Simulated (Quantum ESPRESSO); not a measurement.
**Collinear magnetic orders of PrIn3 with Quantum ESPRESSO**

Does PrIn3 prefer parallel or opposed moments, or none?

Calculated with Quantum ESPRESSO 7.5; PBE with U = 6 eV on Pr f (atomic projectors); plane waves with SSSP 1.3 efficiency PBE potentials, no spin-orbit coupling.

Most raw output is cut from this account.

## 1. Starting point

The structure is cubic, space group Pm-3m (No. 221). The conventional cell has a = 4.671 Å, b = 4.671 Å, c = 4.671 Å, α = 90.00°, β = 90.00°, γ = 90.00°. Pr has 12 In at 3.30 Å nearest. In has 4 Pr at 3.30 Å and 8 In at 3.30 Å nearest. Farther neighbours are not listed.

The cell comes from the Crystallography Open Database.

The settings of this session are cheaper than careful work needs (see the inputs), so it shows what such settings give, not the properties of the crystal.

## 2. Run 1, typed as ferro +

The signs are those of the starting moments on the seeded atoms, the atoms that are given a moment.

pw.in reads:

```
&CONTROL
  calculation = 'scf'
  prefix = 'pwscf'
  outdir = './tmp'
  pseudo_dir = './pseudo'
  disk_io = 'nowf'
/
&SYSTEM
  ibrav = 0
  nat = 4
  ntyp = 2
  ecutwfc = 50
  ecutrho = 400
  nbnd = 42
  occupations = 'smearing'
  smearing = 'fd'
  degauss = 0.00367493
  nspin = 2
  starting_magnetization(1) = 0.1538
  starting_magnetization(2) = 0
/
&ELECTRONS
  conv_thr = 4d-06
  electron_maxstep = 150
  mixing_beta = 0.3
/
ATOMIC_SPECIES
Pr    140.9077 Pr.paw.z_13.atompaw.wentzcovitch.v1.2.upf
In    114.8180 In.pbe-dn-rrkjus_psl.0.2.2.UPF
CELL_PARAMETERS bohr
   8.8263438103    0.0000000000    0.0000000000
   0.0000000000    8.8263438103    0.0000000000
   0.0000000000    0.0000000000    8.8263438103
ATOMIC_POSITIONS crystal
Pr      0.0000000000    0.0000000000    0.0000000000
In      0.0000000000    0.5000000000    0.5000000000
In      0.5000000000    0.0000000000    0.5000000000
In      0.5000000000    0.5000000000    0.0000000000
K_POINTS automatic
6 6 6 0 0 0
HUBBARD {atomic}
U Pr-4f 6.0000
```

On the command line:

```bash
> OMP_NUM_THREADS=1 mpirun -n 4 pw.x -nk 4 -in pw.in > pw.out
```

Elapsed: 40 s, on 4 MPI ranks of Intel Xeon 6975P-C (Granite Rapids), shared host; peak memory 1.1 GiB.

Spin moment in the atom's sphere by atom:

| atom | spin moment in the atom's sphere (μB) |
| --- | --- |
| Pr1 | 2.56 |
| In2 | 0.04 |
| In3 | 0.04 |
| In4 | 0.04 |

This step gave:

* smearing term TS: 0.01355 eV
* magnetization: 2.867 μB
* absolute magnetization: 2.895 μB
* final state: ferromagnetic

Spin density in the ac plane at fractional y = 0.000, with atoms of Pr and In within 0.2 Å of it.

Values in e/Å³, 14 rows by 14 columns, each cell a mean:
```
2.4 1.4 0.3 0.0 0.0 0.0 0.0 0.0 0.0 0.0 0.0 0.1 0.8 2.1
0.7 0.7 0.2 0.0 0.0 0.0 0.0 0.0 0.0 0.0 0.0 0.1 0.5 0.8
0.0 0.1 0.1 0.0 0.0 0.0 0.0 0.0 0.0 0.0 0.0 0.1 0.1 0.1
0.0 0.0 0.0 0.0 0.0 0.0 0.0 0.0 0.0 0.0 0.0 0.0 0.0 0.0
0.0 0.0 0.0 0.0 0.0 0.0 0.0 0.0 0.0 0.0 0.0 0.0 0.0 0.0
0.0 0.0 0.0 0.0 0.0 0.0 0.0 0.0 0.0 0.0 0.0 0.0 0.0 0.0
0.0 0.0 0.0 0.0 0.0 0.0 0.0 0.0 0.0 0.0 0.0 0.0 0.0 0.0
0.0 0.0 0.0 0.0 0.0 0.0 0.0 0.0 0.0 0.0 0.0 0.0 0.0 0.0
0.0 0.0 0.0 0.0 0.0 0.0 0.0 0.0 0.0 0.0 0.0 0.0 0.0 0.0
0.0 0.0 0.0 0.0 0.0 0.0 0.0 0.0 0.0 0.0 0.0 0.0 0.0 0.0
0.0 0.0 0.0 0.0 0.0 0.0 0.0 0.0 0.0 0.0 0.0 0.0 0.0 0.0
0.2 0.3 0.1 0.0 0.0 0.0 0.0 0.0 0.0 0.0 0.0 0.1 0.2 0.3
1.5 1.1 0.3 0.0 0.0 0.0 0.0 0.0 0.0 0.0 0.0 0.1 0.7 1.4
2.9 1.5 0.2 0.0 0.0 0.0 0.0 0.0 0.0 0.0 0.0 0.0 0.7 2.4
```
Columns run along a (4.7 Å), rows up along c (4.7 Å). Atoms in or near the plane, at fractional coordinates: Pr at (0.00, 0.00), In at (0.50, 0.50).

Valence density in the ac plane at fractional y = 0.000, with atoms of Pr and In within 0.2 Å of it. It is the smooth field of the valence electrons, not physical close to the nuclei.

Values in e/Å³, 14 rows by 14 columns, each cell a mean:
```
 4  3  2  1  0  0  0  0  0  0  0  1  2  4
 2  2  1  0  0  0  0  0  0  0  0  1  2  2
 1  1  0  0  0  0  0  0  0  0  0  0  1  1
 0  0  0  0  0  0  0  0  0  0  0  0  0  0
 0  0  0  0  0  1  1  2  1  0  0  0  0  0
 0  0  0  0  1  2  5  6  3  1  0  0  0  0
 0  0  0  0  1  3 11 15  6  2  0  0  0  0
 0  0  0  0  1  3  9 11  5  1  0  0  0  0
 0  0  0  0  0  1  3  3  2  1  0  0  0  0
 0  0  0  0  0  0  1  1  1  0  0  0  0  0
 1  0  0  0  0  0  0  0  0  0  0  0  0  1
 2  1  1  0  0  0  0  0  0  0  0  0  1  2
 3  3  1  0  0  0  0  0  0  0  0  1  2  3
 4  3  2  1  0  0  0  0  0  0  0  1  2  4
```
Columns run along a (4.7 Å), rows up along c (4.7 Å). Atoms in or near the plane, at fractional coordinates: Pr at (0.00, 0.00), In at (0.50, 0.50).

## 3. Start 2: antiferro q=(0,1/2,1/2) +−

The cell is doubled to 8 atoms to hold this order. The wavevector q is in fractions of the reciprocal vectors of the crystal's primitive cell, as the cells of these inputs are built from it; moments change sign between cells as cos(2π q·R).

pw.in reads:

```
&CONTROL
  calculation = 'scf'
  prefix = 'pwscf'
  outdir = './tmp'
  pseudo_dir = './pseudo'
  disk_io = 'nowf'
/
&SYSTEM
  ibrav = 0
  nat = 8
  ntyp = 3
  ecutwfc = 50
  ecutrho = 400
  nbnd = 72
  occupations = 'smearing'
  smearing = 'fd'
  degauss = 0.00367493
  nspin = 2
  starting_magnetization(1) = 0.1538
  starting_magnetization(2) = -0.1538
  starting_magnetization(3) = 0
/
&ELECTRONS
  conv_thr = 8d-06
  electron_maxstep = 150
  mixing_beta = 0.3
/
ATOMIC_SPECIES
Pr1   140.9077 Pr.paw.z_13.atompaw.wentzcovitch.v1.2.upf
Pr2   140.9077 Pr.paw.z_13.atompaw.wentzcovitch.v1.2.upf
In    114.8180 In.pbe-dn-rrkjus_psl.0.2.2.UPF
CELL_PARAMETERS bohr
   8.8263438103    0.0000000000    0.0000000000
   0.0000000000   17.6526876206    0.0000000000
   0.0000000000    8.8263438103    8.8263438103
ATOMIC_POSITIONS crystal
Pr1     0.0000000000    0.0000000000    0.0000000000
Pr2     0.0000000000    0.5000000000    0.0000000000
In      0.0000000000    0.0000000000    0.5000000000
In      0.0000000000    0.5000000000    0.5000000000
In      0.5000000000    0.7500000000    0.5000000000
In      0.5000000000    0.2500000000    0.5000000000
In      0.5000000000    0.2500000000    0.0000000000
In      0.5000000000    0.7500000000    0.0000000000
K_POINTS automatic
6 3 6 0 0 0
HUBBARD {atomic}
U Pr1-4f 6.0000
U Pr2-4f 6.0000
```

Wall time 8.2 min (4 MPI ranks); peak memory 3 GiB.

Spin moment in the atom's sphere by atom:

| atom | spin moment in the atom's sphere (μB) |
| --- | --- |
| Pr1 | 2.04 |
| Pr2 | -2.05 |
| In3 | 0.00 |
| In4 | 0.00 |
| In5 | 0.00 |
| In6 | 0.00 |
| In7 | 0.00 |
| In8 | 0.00 |

Numbers from this step:

| Property | Result |
| --- | --- |
| smearing term TS | 0.02333 eV |
| magnetization | -0.039 μB |
| absolute magnetization | 4.407 μB |
| final state | antiferromagnetic |

Spin density in the bc plane at fractional x = 0.000, with atoms of Pr and In within 0.2 Å of it.

Values in e/Å³, 10 rows by 16 columns, each cell a mean:
```
 1.8  0.9  0.1  0.0  0.0  0.0  0.0 -0.3 -1.5 -0.5  0.0  0.0  0.0  0.0  0.0  0.6
 0.3  0.2  0.2  0.0  0.0  0.0  0.0  0.0  0.0 -0.1  0.0  0.0  0.0  0.0  0.0  0.0
 0.0  0.0  0.0  0.0  0.0  0.0  0.0  0.0  0.0  0.0  0.0  0.0  0.0  0.0  0.0  0.0
 0.0  0.0  0.0  0.0  0.0  0.0  0.0  0.0  0.0  0.0  0.0  0.0  0.0  0.0  0.0  0.0
 0.0  0.0  0.0  0.0  0.0  0.0  0.0  0.0  0.0  0.0  0.0  0.0  0.0  0.0  0.0  0.0
 0.0  0.0  0.0  0.0  0.0  0.0  0.0  0.0  0.0  0.0  0.0  0.0  0.0  0.0  0.0  0.0
 0.0  0.0  0.0  0.0  0.0  0.0  0.0  0.0  0.0  0.0  0.0  0.0  0.0  0.0  0.0  0.0
 0.0  0.0  0.0  0.0  0.0  0.0  0.0  0.0  0.0  0.0  0.0  0.0  0.0  0.0  0.0  0.0
 0.2  0.0  0.0  0.0  0.0  0.0 -0.1 -0.3  0.0  0.0  0.0  0.0  0.0  0.1  0.5  0.6
 1.4  0.1  0.0  0.0  0.0  0.0 -0.1 -1.7 -1.2  0.0  0.0  0.0  0.0  0.0  0.3  1.7
```
Columns run along b (9.3 Å), rows up along c (6.6 Å). Atoms in or near the plane, at fractional coordinates: Pr at (0.00, 0.00), Pr at (0.50, 0.00), In at (0.00, 0.50), In at (0.50, 0.50).

Valence density in the bc plane at fractional x = 0.000, with atoms of Pr and In within 0.2 Å of it. It is the smooth field of the valence electrons, not physical close to the nuclei.

Values in units of 1e0 e/Å³, 10 rows by 16 columns, each cell a mean:
```
3.4 2.6 0.6 0.1 0.1 0.1 0.4 1.8 3.2 2.2 0.5 0.1 0.1 0.1 0.4 2.1
1.3 1.7 0.9 0.2 0.1 0.1 0.1 0.3 1.1 1.5 0.8 0.2 0.1 0.1 0.1 0.3
0.2 0.3 0.3 0.2 0.2 0.3 0.4 0.2 0.2 0.3 0.3 0.2 0.2 0.3 0.4 0.2
0.6 0.2 0.1 0.1 0.1 0.4 1.7 2.3 0.6 0.2 0.1 0.1 0.1 0.4 1.7 2.3
7.4 0.9 0.1 0.1 0.1 0.2 1.6 9.4 7.4 0.9 0.1 0.1 0.1 0.2 1.6 9.4
8.9 3.3 0.4 0.1 0.1 0.1 0.3 2.7 8.9 3.3 0.4 0.1 0.1 0.1 0.3 2.7
0.9 1.4 0.6 0.2 0.1 0.1 0.1 0.2 0.9 1.4 0.6 0.2 0.1 0.1 0.1 0.2
0.2 0.2 0.2 0.2 0.2 0.4 0.5 0.3 0.2 0.2 0.2 0.2 0.2 0.4 0.5 0.3
0.9 0.2 0.1 0.1 0.1 0.5 1.7 1.8 0.7 0.2 0.1 0.1 0.1 0.6 2.0 2.1
3.0 1.0 0.1 0.1 0.1 0.2 1.5 3.2 2.8 0.9 0.1 0.1 0.1 0.2 1.7 3.3
```
Columns run along b (9.3 Å), rows up along c (6.6 Å). Atoms in or near the plane, at fractional coordinates: Pr at (0.00, 0.00), Pr at (0.50, 0.00), In at (0.00, 0.50), In at (0.50, 0.50).

## 4. Run 3, typed as antiferro q=(1/2,1/2,1/2) +−

The cell is doubled to 8 atoms to hold this order.

pw.in reads:

```
&CONTROL
  calculation = 'scf'
  prefix = 'pwscf'
  outdir = './tmp'
  pseudo_dir = './pseudo'
  disk_io = 'nowf'
/
&SYSTEM
  ibrav = 0
  nat = 8
  ntyp = 3
  ecutwfc = 50
  ecutrho = 400
  nbnd = 72
  occupations = 'smearing'
  smearing = 'fd'
  degauss = 0.00367493
  nspin = 2
  starting_magnetization(1) = 0.1538
  starting_magnetization(2) = -0.1538
  starting_magnetization(3) = 0
/
&ELECTRONS
  conv_thr = 8d-06
  electron_maxstep = 150
  mixing_beta = 0.3
/
ATOMIC_SPECIES
Pr1   140.9077 Pr.paw.z_13.atompaw.wentzcovitch.v1.2.upf
Pr2   140.9077 Pr.paw.z_13.atompaw.wentzcovitch.v1.2.upf
In    114.8180 In.pbe-dn-rrkjus_psl.0.2.2.UPF
CELL_PARAMETERS bohr
  17.6526876206    0.0000000000    0.0000000000
   8.8263438103    8.8263438103    0.0000000000
   8.8263438103    0.0000000000    8.8263438103
ATOMIC_POSITIONS crystal
Pr1     0.0000000000    0.0000000000    0.0000000000
Pr2     0.5000000000    0.0000000000    0.0000000000
In      0.5000000000    0.5000000000    0.5000000000
In      0.0000000000    0.5000000000    0.5000000000
In      0.0000000000    0.0000000000    0.5000000000
In      0.5000000000    0.0000000000    0.5000000000
In      0.0000000000    0.5000000000    0.0000000000
In      0.5000000000    0.5000000000    0.0000000000
K_POINTS automatic
3 6 6 0 0 0
HUBBARD {atomic}
U Pr1-4f 6.0000
U Pr2-4f 6.0000
```

It took 4.4 min on 4 MPI ranks; peak memory 2.7 GiB; 17 min of CPU time.

Spin moment in the atom's sphere by atom:

| atom | spin moment in the atom's sphere (μB) |
| --- | --- |
| Pr1 | 2.56 |
| Pr2 | 2.56 |
| In3 | 0.04 |
| In4 | 0.04 |
| In5 | 0.04 |
| In6 | 0.04 |
| In7 | 0.04 |
| In8 | 0.04 |

Read from the output:

```yaml
smearing_term_ts: 0.02719 eV
magnetization: 5.731 μB
absolute_magnetization: 5.785 μB
final_state: ferromagnetic
```

The typed signs were not kept.

## 5. Start 4: antiferro q=(0,0,1/2) +−

The cell is doubled to 8 atoms to hold this order.

pw.in reads:

```
&CONTROL
  calculation = 'scf'
  prefix = 'pwscf'
  outdir = './tmp'
  pseudo_dir = './pseudo'
  disk_io = 'nowf'
/
&SYSTEM
  ibrav = 0
  nat = 8
  ntyp = 3
  ecutwfc = 50
  ecutrho = 400
  nbnd = 72
  occupations = 'smearing'
  smearing = 'fd'
  degauss = 0.00367493
  nspin = 2
  starting_magnetization(1) = 0.1538
  starting_magnetization(2) = -0.1538
  starting_magnetization(3) = 0
/
&ELECTRONS
  conv_thr = 8d-06
  electron_maxstep = 150
  mixing_beta = 0.3
/
ATOMIC_SPECIES
Pr1   140.9077 Pr.paw.z_13.atompaw.wentzcovitch.v1.2.upf
Pr2   140.9077 Pr.paw.z_13.atompaw.wentzcovitch.v1.2.upf
In    114.8180 In.pbe-dn-rrkjus_psl.0.2.2.UPF
CELL_PARAMETERS bohr
   8.8263438103    0.0000000000    0.0000000000
   0.0000000000    8.8263438103    0.0000000000
   0.0000000000    0.0000000000   17.6526876206
ATOMIC_POSITIONS crystal
Pr1     0.0000000000    0.0000000000    0.0000000000
Pr2     0.0000000000    0.0000000000    0.5000000000
In      0.0000000000    0.5000000000    0.2500000000
In      0.0000000000    0.5000000000    0.7500000000
In      0.5000000000    0.0000000000    0.2500000000
In      0.5000000000    0.0000000000    0.7500000000
In      0.5000000000    0.5000000000    0.0000000000
In      0.5000000000    0.5000000000    0.5000000000
K_POINTS automatic
6 6 3 0 0 0
HUBBARD {atomic}
U Pr1-4f 6.0000
U Pr2-4f 6.0000
```

Wall time 6 min (4 MPI ranks); peak memory 2.8 GiB; 24 min of CPU time.

This step gave:

```yaml
smearing_term_ts: 0.03583 eV
magnetization: 0.601 μB
absolute_magnetization: 4.952 μB
final_state: ferrimagnetic
largest_moment: 2.518 μB
```

## 6. Run 5 (no spin polarisation)

pw.in reads:

```
&CONTROL
  calculation = 'scf'
  prefix = 'pwscf'
  outdir = './tmp'
  pseudo_dir = './pseudo'
  disk_io = 'nowf'
/
&SYSTEM
  ibrav = 0
  nat = 4
  ntyp = 2
  ecutwfc = 50
  ecutrho = 400
  nbnd = 41
  occupations = 'smearing'
  smearing = 'fd'
  degauss = 0.00367493
/
&ELECTRONS
  conv_thr = 4d-06
  electron_maxstep = 150
  mixing_beta = 0.3
/
ATOMIC_SPECIES
Pr    140.9077 Pr.paw.z_13.atompaw.wentzcovitch.v1.2.upf
In    114.8180 In.pbe-dn-rrkjus_psl.0.2.2.UPF
CELL_PARAMETERS bohr
   8.8263438103    0.0000000000    0.0000000000
   0.0000000000    8.8263438103    0.0000000000
   0.0000000000    0.0000000000    8.8263438103
ATOMIC_POSITIONS crystal
Pr      0.0000000000    0.0000000000    0.0000000000
In      0.0000000000    0.5000000000    0.5000000000
In      0.5000000000    0.0000000000    0.5000000000
In      0.5000000000    0.5000000000    0.0000000000
K_POINTS automatic
6 6 6 0 0 0
HUBBARD {atomic}
U Pr-4f 6.0000
```

It took 41 s on 4 MPI ranks; peak memory 1.3 GiB; 2.7 min of CPU time.

This step gave:

```
smearing term TS : 0.1289 eV
final state      : non-magnetic (no spin polarisation)
```

## 7. What a mistake does

One input was spoiled on purpose, to see how the program answers.

pw.in: that of step 6 with these lines changed.

```diff
@@ -13,3 +13,3 @@
   ecutrho = 400
-  nbnd = 41
+  nbnd = 42
   occupations = 'smearing'
@@ -17,2 +17,6 @@
   degauss = 0.00367493
+  nspin = 2
+  lspinorb = .true.
+  starting_magnetization(1) = 0.1538
+  starting_magnetization(2) = 0
 /
@@ -20,3 +24,3 @@
   conv_thr = 4d-06
-  electron_maxstep = 150
+  electron_maxstep = 100
   mixing_beta = 0.3
@@ -26,6 +30,6 @@
 In    114.8180 In.pbe-dn-rrkjus_psl.0.2.2.UPF
-CELL_PARAMETERS bohr
-   8.8263438103    0.0000000000    0.0000000000
-   0.0000000000    8.8263438103    0.0000000000
-   0.0000000000    0.0000000000    8.8263438103
+CELL_PARAMETERS angstrom
+   4.6707000000    0.0000000000    0.0000000000
+   0.0000000000    4.6707000000    0.0000000000
+   0.0000000000    0.0000000000    4.6707000000
 ATOMIC_POSITIONS crystal
```

Elapsed: 0.8 s, on 4 MPI ranks; peak memory 0.11 GiB.

The program refused the input before any cycle.

The program's message: “setup (1): spin orbit requires a non collinear calculation”

The fault put into the input: spin-orbit coupling without noncolin.

## 8. The states side by side

An order is kept where moments of 0.15 μB or more survive with the typed signs; meshes match where a doubled cell samples the same k points as the first cell.

Ferrimagnetic means that a moment over 0.15 μB on a transition or rare-earth metal, induced ones included, opposes the net moment. Orders:

| start | final state | typed order kept | energy over the lowest (meV a seeded atom) | largest site moment (μB) | net moment (μB a cell of the first run) | mesh matched | CPU time (s) |
| --- | --- | --- | --- | --- | --- | --- | --- |
| ferro + | ferromagnetic | yes | 738.6 | 2.562 | 2.867 | yes | 159.9 |
| antiferro q=(0,1/2,1/2) +- | antiferromagnetic | yes | 0 | 2.051 | 0.01946 | yes | 1975 |
| antiferro q=(1/2,1/2,1/2) +- | ferromagnetic | no | 738.6 | 2.56 | 2.866 | yes | 1044 |
| antiferro q=(0,0,1/2) +- | ferrimagnetic | yes | 278.7 | 2.518 | 0.3004 | yes | 1450 |
| no spin polarisation | non-magnetic | - | 4298 | 0 | 0 | yes | 162.1 |

## 9. Fillings of the first corrected shells

| start | type | spin | occupation numbers |
| --- | --- | --- | --- |
| ferro + | Pr | up | 0.003 0.003 0.003 0.003 0.870 0.870 0.870 |
| ferro + | Pr | down | 0.002 0.002 0.002 0.003 0.003 0.003 0.003 |
| antiferro q=(0,1/2,1/2) +- | Pr1 | up | 0.004 0.004 0.004 0.004 0.009 0.997 0.997 |
| antiferro q=(0,1/2,1/2) +- | Pr1 | down | 0.003 0.004 0.004 0.004 0.005 0.005 0.006 |
| antiferro q=(0,1/2,1/2) +- | Pr2 | up | 0.003 0.004 0.004 0.004 0.005 0.006 0.006 |
| antiferro q=(0,1/2,1/2) +- | Pr2 | down | 0.004 0.004 0.005 0.008 0.008 0.996 0.999 |
| antiferro q=(1/2,1/2,1/2) +- | Pr1 | up | 0.003 0.003 0.003 0.003 0.869 0.869 0.869 |
| antiferro q=(1/2,1/2,1/2) +- | Pr1 | down | 0.002 0.002 0.002 0.003 0.003 0.003 0.003 |
| antiferro q=(1/2,1/2,1/2) +- | Pr2 | up | 0.003 0.003 0.003 0.003 0.869 0.869 0.869 |
| antiferro q=(1/2,1/2,1/2) +- | Pr2 | down | 0.002 0.002 0.002 0.003 0.003 0.003 0.003 |
| antiferro q=(0,0,1/2) +- | Pr1 | up | 0.003 0.003 0.003 0.003 0.813 0.813 0.945 |
| antiferro q=(0,0,1/2) +- | Pr1 | down | 0.003 0.003 0.003 0.003 0.004 0.004 0.004 |
| antiferro q=(0,0,1/2) +- | Pr2 | up | 0.003 0.004 0.004 0.004 0.004 0.005 0.005 |
| antiferro q=(0,0,1/2) +- | Pr2 | down | 0.004 0.005 0.005 0.005 0.008 0.997 0.997 |

## 10. Summary of results

```json
{
 "moments, largest by run": "2.56, 2.05, 2.56, 2.52, 0 μB",
 "spread of the energies of the runs with moments": "739 meV a seeded atom"
}
```

In words: Under a U these runs seem to end in unlike orbital states: the fillings of their corrected shells differ, or their energies lie too far apart for exchange alone. The differences are then no exchange energies, and the ranking says little of the magnetic order. Seeding all runs from one set of occupation matrices is the usual remedy. Open 4f shells have many stationary orbital fillings, so the state need not be the lowest, and spin-only moments miss the orbital part.

[Logs and program files are shortened in this print: banners, set-up blocks, solver, clock and traceback lines can be left out without a mark of their own.]

[Logs are printed without paths, hosts, clocks, repeated set-up lines and the standing remarks that a program may print on its own settings, such as how far it seeks lower states.]

[Hosts, paths, dates, database ids (printed as entryN), source tags and the programs' standing remarks are cut or masked in the printed files.]

[Where a cell is said to come from a database of computed structures, the database is the Materials Project.]
